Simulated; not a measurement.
# R-3 (COD entry) BaTiB2O6, displaced supercell (120 atoms): geometry optimisation, part 2 of 2

Aim: bring R-3 (COD entry) BaTiB2O6, displaced supercell (120 atoms) to a nearby minimum of the energy and see what moves.

Kohn-Sham DFT, PBE, PAW (set soft_2), plane waves.

The cell: 12 Ba, 12 Ti, 24 B and 72 O. Sampling is at Γ alone, for a cell whose shortest periodic width is 9 Å. Spin–orbit coupling is left out.

So far. Step 3 (Relaxation): The relaxation changed the energy by -41.0 meV/atom, and atoms moved by 0.12 Å r.m.s., 0.21 Å at most.

### 5. Single point at the relaxed geometry

One more single point at the end of the walk gives the fuller output and checks the residual forces.

input.yaml

```yaml
crystal:
  lattice:
    - [10.041, -0.0502, 0.0]
    - [-5.06398, 8.72086, 0.0]
    - [0.0, 0.0, 16.3844]
  atoms:
    - { symbol: Ba, position: [0.99938, 0.00048, 0.9998] }
    - { symbol: Ba, position: [0.33245, 0.16602, 0.33318] }
    - { symbol: Ba, position: [0.16679, 0.33272, 0.66629] }
    - { symbol: Ti, position: [0.16645, 0.33352, 0.16629] }
    - { symbol: Ti, position: [0.49941, 0.99947, 0.49976] }
    - { symbol: Ti, position: [0.33335, 0.1668, 0.83323] }
    - { symbol: B, position: [0.99918, 0.99975, 0.23387] }
    - { symbol: B, position: [0.33354, 0.1664, 0.56708] }
    - { symbol: B, position: [0.16734, 0.3341, 0.90058] }
    - { symbol: B, position: [0.99971, 0.99956, 0.76601] }
    - { symbol: B, position: [0.33308, 0.16716, 0.09887] }
    - { symbol: B, position: [0.16628, 0.33354, 0.4326] }
    - { symbol: O, position: [0.04746, 0.15399, 0.23641] }
    - { symbol: O, position: [0.34407, 0.39295, 0.23714] }
    - { symbol: O, position: [0.10558, 0.45179, 0.23628] }
    - { symbol: O, position: [0.38234, 0.32075, 0.56945] }
    - { symbol: O, position: [0.17823, 0.0602, 0.57047] }
    - { symbol: O, position: [0.43895, 0.11755, 0.57021] }
    - { symbol: O, position: [0.21578, 0.48841, 0.90363] }
    - { symbol: O, position: [0.01214, 0.22765, 0.90391] }
    - { symbol: O, position: [0.27324, 0.28579, 0.90305] }
    - { symbol: O, position: [0.45111, 0.34544, 0.76257] }
    - { symbol: O, position: [0.15488, 0.1061, 0.76264] }
    - { symbol: O, position: [0.3939, 0.04811, 0.76333] }
    - { symbol: O, position: [0.28462, 0.01285, 0.0962] }
    - { symbol: O, position: [0.4884, 0.27352, 0.0956] }
    - { symbol: O, position: [0.2274, 0.21567, 0.09598] }
    - { symbol: O, position: [0.11812, 0.17929, 0.43014] }
    - { symbol: O, position: [0.32146, 0.44042, 0.42945] }
    - { symbol: O, position: [0.06016, 0.38149, 0.42939] }
    - { symbol: Ba, position: [1.0e-05, 0.50047, 0.9999] }
    - { symbol: Ba, position: [0.33239, 0.6666, 0.33298] }
    - { symbol: Ba, position: [0.1672, 0.83385, 0.66648] }
    - { symbol: Ti, position: [0.16635, 0.83369, 0.16639] }
    - { symbol: Ti, position: [0.50018, 0.5002, 0.49951] }
    - { symbol: Ti, position: [0.33347, 0.66696, 0.83296] }
    - { symbol: B, position: [0.99961, 0.49993, 0.23364] }
    - { symbol: B, position: [0.33365, 0.66604, 0.56692] }
    - { symbol: B, position: [0.16691, 0.83364, 0.9003] }
    - { symbol: B, position: [0.9998, 0.49975, 0.76582] }
    - { symbol: B, position: [0.33327, 0.66718, 0.09912] }
    - { symbol: B, position: [0.16563, 0.83306, 0.4325] }
    - { symbol: O, position: [0.04801, 0.65422, 0.23635] }
    - { symbol: O, position: [0.34424, 0.89387, 0.23731] }
    - { symbol: O, position: [0.10525, 0.95164, 0.23639] }
    - { symbol: O, position: [0.38129, 0.82012, 0.56965] }
    - { symbol: O, position: [0.17857, 0.55902, 0.56972] }
    - { symbol: O, position: [0.4401, 0.61847, 0.57005] }
    - { symbol: O, position: [0.21492, 0.98786, 0.90354] }
    - { symbol: O, position: [0.0118, 0.72668, 0.90332] }
    - { symbol: O, position: [0.27317, 0.78585, 0.90295] }
    - { symbol: O, position: [0.45156, 0.84576, 0.76246] }
    - { symbol: O, position: [0.15486, 0.60681, 0.76263] }
    - { symbol: O, position: [0.39352, 0.54799, 0.76307] }
    - { symbol: O, position: [0.28482, 0.51285, 0.0964] }
    - { symbol: O, position: [0.48853, 0.77363, 0.09572] }
    - { symbol: O, position: [0.2275, 0.71558, 0.09634] }
    - { symbol: O, position: [0.11677, 0.6787, 0.42962] }
    - { symbol: O, position: [0.32088, 0.93932, 0.42946] }
    - { symbol: O, position: [0.06006, 0.88176, 0.42956] }
    - { symbol: Ba, position: [0.49974, 0.00037, 0.99973] }
    - { symbol: Ba, position: [0.83241, 0.16648, 0.33317] }
    - { symbol: Ba, position: [0.66687, 0.33328, 0.66641] }
    - { symbol: Ti, position: [0.66621, 0.33363, 0.16638] }
    - { symbol: Ti, position: [0.99977, 0.99984, 0.50005] }
    - { symbol: Ti, position: [0.83359, 0.16684, 0.83344] }
    - { symbol: B, position: [0.49954, 0.00028, 0.23394] }
    - { symbol: B, position: [0.83313, 0.16576, 0.56739] }
    - { symbol: B, position: [0.66701, 0.33352, 0.90057] }
    - { symbol: B, position: [0.4999, 0.99999, 0.76592] }
    - { symbol: B, position: [0.83303, 0.16708, 0.09933] }
    - { symbol: B, position: [0.66568, 0.33305, 0.43228] }
    - { symbol: O, position: [0.54801, 0.1546, 0.23672] }
    - { symbol: O, position: [0.84434, 0.39345, 0.23718] }
    - { symbol: O, position: [0.60563, 0.45223, 0.23632] }
    - { symbol: O, position: [0.88223, 0.32016, 0.57017] }
    - { symbol: O, position: [0.67779, 0.05954, 0.57012] }
    - { symbol: O, position: [0.93854, 0.1169, 0.57085] }
    [... 36 atom lines left out ...]
    - { symbol: O, position: [0.78469, 0.51289, 0.09634] }
    - { symbol: O, position: [0.98846, 0.77366, 0.0956] }
    - { symbol: O, position: [0.72747, 0.71568, 0.09645] }
    - { symbol: O, position: [0.61829, 0.67948, 0.42947] }
    - { symbol: O, position: [0.82139, 0.94066, 0.42998] }
    - { symbol: O, position: [0.56014, 0.8816, 0.42929] }
kpoints:
  mp_grid: { grid: [1, 1, 1] }
hamiltonian:
  xc: pbe
scf:
  occupations: { method: fermi_dirac, width: 0.05 }
output:
  forces: true
  stress: true
  populations: true
  dos:
    method: { smearing: { sigma: 0.15 } }
    de: 0.1
    projected: { site_lists: { B: [B], Ba: [Ba], O: [O], Ti: [Ti] } }
  eigenvalues: true
  write_density: true
  write_potential: true
  volumetric_format: npy
  elf: true
```

Launch:

```
$ dft run input.yaml --threads 4 --pin off --max-ram 8192MiB --backend cpu --events-out ev --progress --plain --runs-dir out
```

The job ended after 34 s (4 threads of Arm Neoverse V2, shared host; peak memory 2.3 GiB).

The run gave:

```yaml
free_energy: -146145.5685 eV
free_energy_per_atom: -1217.8797 eV/atom
scf_cycles: 8
pressure: 4 GPa
r_m_s_force_component: 0.00777 eV/Å
longest_force: 0.03169 eV/Å
fermi_energy: 7.941 eV
spacing_of_highest_filled_and_lowest_empty_level: 2.604 eV
spilling_of_the_projection: 0.007724
```

Löwdin charges by element (they lack the spilled electrons, 0.049 e an atom on average):

| element | coordination | atoms | mean charge (e) | spread | least | most |
| --- | --- | --- | --- | --- | --- | --- |
| B | all | 24 | 0.495 | 4.0e-4 | 0.495 | 0.496 |
| Ba | all | 12 | 1.85 | 1.0e-4 | 1.85 | 1.85 |
| O | all | 72 | -0.628 | 0.0025 | -0.633 | -0.624 |
| Ti | all | 12 | 1.43 | 3.0e-4 | 1.43 | 1.43 |

States in the cell by windows of 1 eV, zero at the Fermi level; the larger projections on atomic orbitals stand beside the total:

| from (eV) | to (eV) | total | O p | Ti d | B p | Ba p |
| --- | --- | --- | --- | --- | --- | --- |
| -14 | -12 | 0.0 | 0.0 | 0.0 | 0.0 | 0.0 |
| -12 | -11 | 72.0 | 3.5 | 0.2 | 0.7 | 66.9 |
| -11 | -9 | 0.0 | 0.0 | 0.0 | 0.0 | 0.0 |
| -9 | -8 | 6.2 | 4.4 | 0.2 | 0.1 | 0.0 |
| -8 | -7 | 32.3 | 22.9 | 2.4 | 0.7 | 0.2 |
| -7 | -6 | 71.9 | 50.2 | 6.6 | 8.2 | 0.6 |
| -6 | -5 | 75.3 | 54.4 | 1.5 | 12.6 | 1.3 |
| -5 | -4 | 36.7 | 27.7 | 5.7 | 1.6 | 0.3 |
| -4 | -3 | 78.3 | 67.8 | 5.5 | 1.3 | 0.8 |
| -3 | -2 | 84.6 | 79.7 | 1.4 | 0.5 | 0.8 |
| -2 | -1 | 46.7 | 44.7 | 0.6 | 0.1 | 0.2 |
| -1 | 1 | 0.0 | 0.0 | 0.0 | 0.0 | 0.0 |
| 1 | 2 | 64.5 | 8.2 | 52.2 | 1.9 | 0.0 |
| 2 | 3 | 7.5 | 1.4 | 5.8 | 0.0 | 0.0 |
| 3 | 4 | 18.0 | 2.3 | 10.0 | 3.0 | 0.0 |
| 4 | 5 | 44.5 | 7.6 | 19.7 | 2.7 | 0.0 |

Between -26 and -14 eV lie 145 more states.

The stored curve holds about 649 of the 768 electrons; the rest, give or take the few that broadening carries across the Fermi level, lie in deeper levels below its range.

The levels nearest the highest filled one (over half full), pooled over k-points and spins:

| level less the highest filled one (eV) | occupation |
| --- | --- |
| -0.297 | 2 |
| -0.277 | 2 |
| -0.191 | 2 |
| -0.130 | 2 |
| -0.0026 | 2 |
| 0 | 2 |
| 2.60 | 0 |
| 2.62 | 0 |
| 2.62 | 0 |
| 2.84 | 0 |
| 2.84 | 0 |
| 2.85 | 0 |

Valence density in the ac plane at fractional y = 0.000, with atoms of Ba and Ti and B and O within 0.2 Å of it. It is the smooth field of the valence electrons, not physical close to the nuclei.

Ten steps, logarithmic in the rise over the least value, from '_' (0.0 e/Å³) to '@' (7.9 e/Å³), each cell a mean:
```
++**++--::::::::....::==++++++**++--::::::::....::==++++
==--::::==##%%##==::....--====--::::==##%%##==::....--==
____..::++%%@@%%++::______________::++%%@@%%++::________
______..::======::......__________..::======::......____
------::........::==++====--------::........::==++====--
--====--::....::==**%%##**==--====--::....::==##%%##**==
------::........--==++++==--------::........::==++++==--
__________..............______________..............____
______..::::........______________..::::........________
__..--++**++--......::::....__..--++**++--......::::....
++====**##++--....::::----==++====**##++--....::::----==
@@%%++----::..____..::--##@@@@%%++----::..____..::--##@@
@@##==::....__..--======**%%@@%%==::....__..--======**%%
--::::--::....::++**##++------::::--::....::++####++----
____..........::--====--..______..........::--====--..__
__________............________________............______
......::::........____............::::........____......
--==++****==::......::--==----==++****==::......::--==--
--++**####++--....::--======--++**####++--....::--======
::::------::::..........::::::::------::::..........::::
________..::==****==::..____________..::==****==::..____
....____..--##@@@@##==..........____..==##@@@@##==::....
++==--....::==****++----==++++==--....::==****++----==++
==++++--..__........::==**++==++++--..__........::==**++
```
Columns run along a (10.0 Å), rows up along c (16.4 Å). Atoms in or near the plane, at fractional coordinates: Ba at (0.00, 0.00), Ti at (0.50, 0.50), B at (0.00, 0.23), B at (0.00, 0.77), O at (0.28, 0.10), O at (0.21, 0.90), Ba at (0.50, 0.00), Ti at (0.00, 0.50), B at (0.50, 0.23), B at (0.50, 0.77), O at (0.78, 0.10), O at (0.72, 0.90).

Electrostatic potential energy in the ac plane at fractional y = 0.000, with atoms of Ba and Ti and B and O within 0.2 Å of it. With pseudopotentials it is smooth inside the atoms' cores, unlike the true potential.

Ten even steps from '0' (-34 eV) to '9' (12 eV), each cell a mean:
```
0147999999852001379999998520
6689843589987666898424899876
9999820289999999998202899999
9999998899999999999988999999
4689999999888546899999998885
0179999995124001799999941240
5789999998788557899999987886
9999998899999999999988999999
9999999899999999999998999999
9998689999999999986899999999
5686479999997656864799999875
0148999999972001489999999720
1258999999873112589999998741
7899999985378778999999843787
9999999998899999999999988999
9999998899999999999988999999
9999999999999999999999999999
2575689999997325756899999973
0252389999985002523899999850
7899999999998778999999999987
9999998668999999999986689999
8999994003999989999940049999
4578998668986445789986689864
0037999999851000379999998510
```
Columns run along a (10.0 Å; values clipped at the 3rd and 97th percentile), rows up along c (16.4 Å). Atoms in or near the plane, at fractional coordinates: Ba at (0.00, 0.00), Ti at (0.50, 0.50), B at (0.00, 0.23), B at (0.00, 0.77), O at (0.28, 0.10), O at (0.21, 0.90), Ba at (0.50, 0.00), Ti at (0.00, 0.50), B at (0.50, 0.23), B at (0.50, 0.77), O at (0.78, 0.10), O at (0.72, 0.90).

Mean Löwdin charges: B +0.50, Ba +1.85, O -0.63, Ti +1.43 e (they miss 0.77 % of the electrons, so they add up to more than the cell's charge). The largest share in the top eV of filled states is O p (97 % of the projected weight), and in the lowest eV of empty states Ti d (82 % of the projected weight).

The surroundings of Ba63, one of the 12 Ba atoms, nearest first, numbered as they follow in the input and with coordinates relative to it.

| atom | x | y | z | distance (Å) | Löwdin charge (e) |
| --- | --- | --- | --- | --- | --- |
| Ba63 | 0.00 | 0.00 | 0.00 | 0.00 | 1.85 |
| O114 | 1.19 | 1.86 | 1.59 | 2.72 | -0.63 |
| O18 | -1.20 | -1.87 | -1.58 | 2.72 | -0.63 |
| O107 | -1.03 | 1.97 | -1.58 | 2.73 | -0.63 |
| O22 | -2.23 | 0.12 | 1.58 | 2.73 | -0.63 |
| O76 | 2.23 | -0.13 | -1.58 | 2.73 | -0.63 |
| O83 | 1.03 | -1.98 | 1.58 | 2.73 | -0.62 |
| O108 | 1.30 | 2.46 | -1.57 | 3.19 | -0.63 |
| O24 | -1.30 | -2.47 | 1.59 | 3.21 | -0.63 |
| O16 | -2.79 | -0.09 | -1.59 | 3.22 | -0.63 |

### 6. A changed input

The input is spoilt on purpose; the run shows how that looks.

input.yaml

```yaml
crystal:
  lattice:
    - [10.041, -0.0502, 0.0]
    - [-5.06398, 8.72086, 0.0]
    - [0.0, 0.0, 16.3844]
  atoms:
    - { symbol: Xx, position: [0.00411, 0.00367, 0.00144] }
    - { symbol: Ba, position: [0.33419, 0.16491, 0.33238] }
    - { symbol: Ba, position: [0.16901, 0.33208, 0.66661] }
    - { symbol: Ti, position: [0.16744, 0.33338, 0.16435] }
    - { symbol: Ti, position: [0.49998, 0.99746, 0.50254] }
    - { symbol: Ti, position: [0.34007, 0.17142, 0.83231] }
    - { symbol: B, position: [0.99784, 0.9958, 0.23542] }
    - { symbol: B, position: [0.33734, 0.16679, 0.56855] }
    - { symbol: B, position: [0.16942, 0.33115, 0.89988] }
    - { symbol: B, position: [0.9953, 0.99487, 0.76495] }
    - { symbol: B, position: [0.32696, 0.15978, 0.09854] }
    - { symbol: B, position: [0.16639, 0.33794, 0.43198] }
    - { symbol: O, position: [0.06592, 0.16212, 0.23641] }
    - { symbol: O, position: [0.34026, 0.40786, 0.23685] }
    - { symbol: O, position: [0.09618, 0.43652, 0.23574] }
    - { symbol: O, position: [0.39936, 0.32561, 0.56915] }
    - { symbol: O, position: [0.18216, 0.07385, 0.57012] }
    - { symbol: O, position: [0.42501, 0.0962, 0.57066] }
    - { symbol: O, position: [0.22797, 0.48861, 0.90304] }
    - { symbol: O, position: [0.00901, 0.23723, 0.90424] }
    - { symbol: O, position: [0.26794, 0.27963, 0.89957] }
    - { symbol: O, position: [0.43917, 0.34146, 0.7615] }
    - { symbol: O, position: [0.15963, 0.09876, 0.76108] }
    - { symbol: O, position: [0.41443, 0.06504, 0.76191] }
    - { symbol: O, position: [0.27399, 0.01405, 0.09655] }
    - { symbol: O, position: [0.49025, 0.26051, 0.09501] }
    - { symbol: O, position: [0.23671, 0.23158, 0.09729] }
    - { symbol: O, position: [0.10592, 0.18039, 0.43389] }
    - { symbol: O, position: [0.32302, 0.42322, 0.42816] }
    - { symbol: O, position: [0.06756, 0.39361, 0.43021] }
    - { symbol: Ba, position: [0.99678, 0.49759, 0.99875] }
    - { symbol: Ba, position: [0.33271, 0.66734, 0.33205] }
    - { symbol: Ba, position: [0.16519, 0.82663, 0.66881] }
    - { symbol: Ti, position: [0.17049, 0.83447, 0.1652] }
    - { symbol: Ti, position: [0.50017, 0.49997, 0.49894] }
    - { symbol: Ti, position: [0.33641, 0.66715, 0.83012] }
    - { symbol: B, position: [0.9963, 0.50355, 0.22792] }
    - { symbol: B, position: [0.33287, 0.66555, 0.56909] }
    - { symbol: B, position: [0.16508, 0.83425, 0.90286] }
    - { symbol: B, position: [0.99909, 0.50289, 0.7658] }
    - { symbol: B, position: [0.33921, 0.67092, 0.09976] }
    - { symbol: B, position: [0.16532, 0.83023, 0.43599] }
    - { symbol: O, position: [0.06426, 0.66069, 0.23417] }
    - { symbol: O, position: [0.34156, 0.90653, 0.23843] }
    - { symbol: O, position: [0.09452, 0.93845, 0.23713] }
    - { symbol: O, position: [0.39959, 0.81862, 0.56865] }
    - { symbol: O, position: [0.17328, 0.56856, 0.56821] }
    - { symbol: O, position: [0.42901, 0.59792, 0.56819] }
    - { symbol: O, position: [0.22179, 0.9848, 0.90279] }
    - { symbol: O, position: [0.0057, 0.74296, 0.90543] }
    - { symbol: O, position: [0.26096, 0.76773, 0.90299] }
    - { symbol: O, position: [0.43512, 0.84283, 0.76009] }
    - { symbol: O, position: [0.15793, 0.59555, 0.76249] }
    - { symbol: O, position: [0.40837, 0.56035, 0.76403] }
    - { symbol: O, position: [0.2728, 0.51119, 0.09715] }
    - { symbol: O, position: [0.48767, 0.75723, 0.09602] }
    - { symbol: O, position: [0.24234, 0.7321, 0.09544] }
    - { symbol: O, position: [0.10499, 0.67554, 0.43072] }
    - { symbol: O, position: [0.32003, 0.9235, 0.43128] }
    - { symbol: O, position: [0.06893, 0.89271, 0.42547] }
    - { symbol: Ba, position: [0.50199, 0.99898, 0.99863] }
    - { symbol: Ba, position: [0.834, 0.16292, 0.33203] }
    - { symbol: Ba, position: [0.67287, 0.33589, 0.66666] }
    - { symbol: Ti, position: [0.66237, 0.33267, 0.16801] }
    - { symbol: Ti, position: [0.99895, 0.9974, 0.49778] }
    - { symbol: Ti, position: [0.83048, 0.1636, 0.83064] }
    - { symbol: B, position: [0.49497, 0.99932, 0.23654] }
    - { symbol: B, position: [0.83227, 0.16956, 0.56615] }
    - { symbol: B, position: [0.6661, 0.33347, 0.89947] }
    - { symbol: B, position: [0.4999, 0.99751, 0.76685] }
    - { symbol: B, position: [0.8279, 0.16528, 0.10053] }
    - { symbol: B, position: [0.66212, 0.33375, 0.4319] }
    - { symbol: O, position: [0.56204, 0.14923, 0.23522] }
    - { symbol: O, position: [0.84121, 0.40887, 0.23454] }
    - { symbol: O, position: [0.59567, 0.4387, 0.23579] }
    - { symbol: O, position: [0.8918, 0.3227, 0.57109] }
    - { symbol: O, position: [0.67774, 0.07282, 0.5683] }
    - { symbol: O, position: [0.92098, 0.10043, 0.5749] }
    [... 36 atom lines left out ...]
    - { symbol: O, position: [0.77305, 0.50799, 0.09911] }
    - { symbol: O, position: [0.99153, 0.76139, 0.0941] }
    - { symbol: O, position: [0.73441, 0.72891, 0.09596] }
    - { symbol: O, position: [0.59943, 0.67294, 0.4329] }
    - { symbol: O, position: [0.82791, 0.93208, 0.43042] }
    - { symbol: O, position: [0.57205, 0.89533, 0.43159] }
kpoints:
  mp_grid: { grid: [1, 1, 1] }
hamiltonian:
  xc: pbe
scf:
  occupations: { method: fermi_dirac, width: 0.05 }
  max_iter: 80
output:
  forces: true
```

Wall time 0.02 s (4 threads); peak memory 0.02 GiB.

The program refused the input before any cycle.

The program's message: “Error: YAML parse error: error: line 7 column 17: `Xx` is not an element symbol (H … Og, case-exact)”

The fault in the input: an unknown element (crystal.atoms[0].symbol = "Xx"). The fix is to type the element's symbol rightly.

### 7. Changed: accuracy = "low" and scf.eigensolver.kind = "davidson"

Changed here: accuracy = "low" and scf.eigensolver.kind = "davidson".

input.yaml

```yaml
crystal:
  lattice:
    - [10.041, -0.0502, 0.0]
    - [-5.06398, 8.72086, 0.0]
    - [0.0, 0.0, 16.3844]
  atoms:
    [... the 120 atom lines of step 2 ...]
kpoints:
  mp_grid: { grid: [1, 1, 1] }
hamiltonian:
  xc: pbe
scf:
  occupations: { method: fermi_dirac, width: 0.05 }
  eigensolver: { kind: davidson }
output:
  forces: true
  stress: true
  populations: true
  dos:
    method: { smearing: { sigma: 0.1 } }
    de: 0.1
    projected: { site_lists: { B: [B], Ba: [Ba], O: [O], Ti: [Ti] } }
  eigenvalues: true
accuracy: low
```

Wall time 69 s (4 threads); peak memory 2.5 GiB.

Forces differ from those of the single point at the start by 0.033 meV/Å r.m.s., 0.0031 % of their size. It took 2.0 times the reference's time (shared host, so rough).

### 8. Results

| Property | Result |
| --- | --- |
| energy change in the relaxation | -40.98 meV/atom |
| r.m.s. displacement | 0.116 Å |
| largest displacement | 0.209 Å |
| free energy per atom | -1217.8797 eV/atom |
| density | 4.218 g/cm³ |
| pressure | 4 GPa |
| r.m.s. force component | 0.00777 eV/Å |
| gap (highest filled to lowest empty level) | 2.604 eV |
| wall time of the 4 DFT runs | 4.3 min |

In words: Relaxation lowers the energy by 41.0 meV/atom and moves atoms by 0.12 Å r.m.s.; the r.m.s. force component goes from 1.1 to 0.0078 eV/Å, the pressure goes from 7.0 to 4.0 GPa, and the gap from 2.21 to 2.60 eV. From the first step to the last the energy fell by 4.918 eV, and the largest move was 0.21 Å (O104, with 2 other atoms within 2 % of it). The highest filled and lowest empty levels differ by 2.60 eV at Γ alone; the mesh holds the band edges only if they fold onto it, so the gap at this level can be narrower or closed.

Caveats: The pressure of 4.0 GPa shows the cell to be compressed for this functional.

[Logs are printed without paths, hosts, clocks, repeated set-up lines and the standing remarks that a program may print on its own settings, such as how far it seeks lower states.]

[Hosts, paths, dates, database ids (printed as entryN), source tags and the programs' standing remarks are cut or masked in the printed files.]
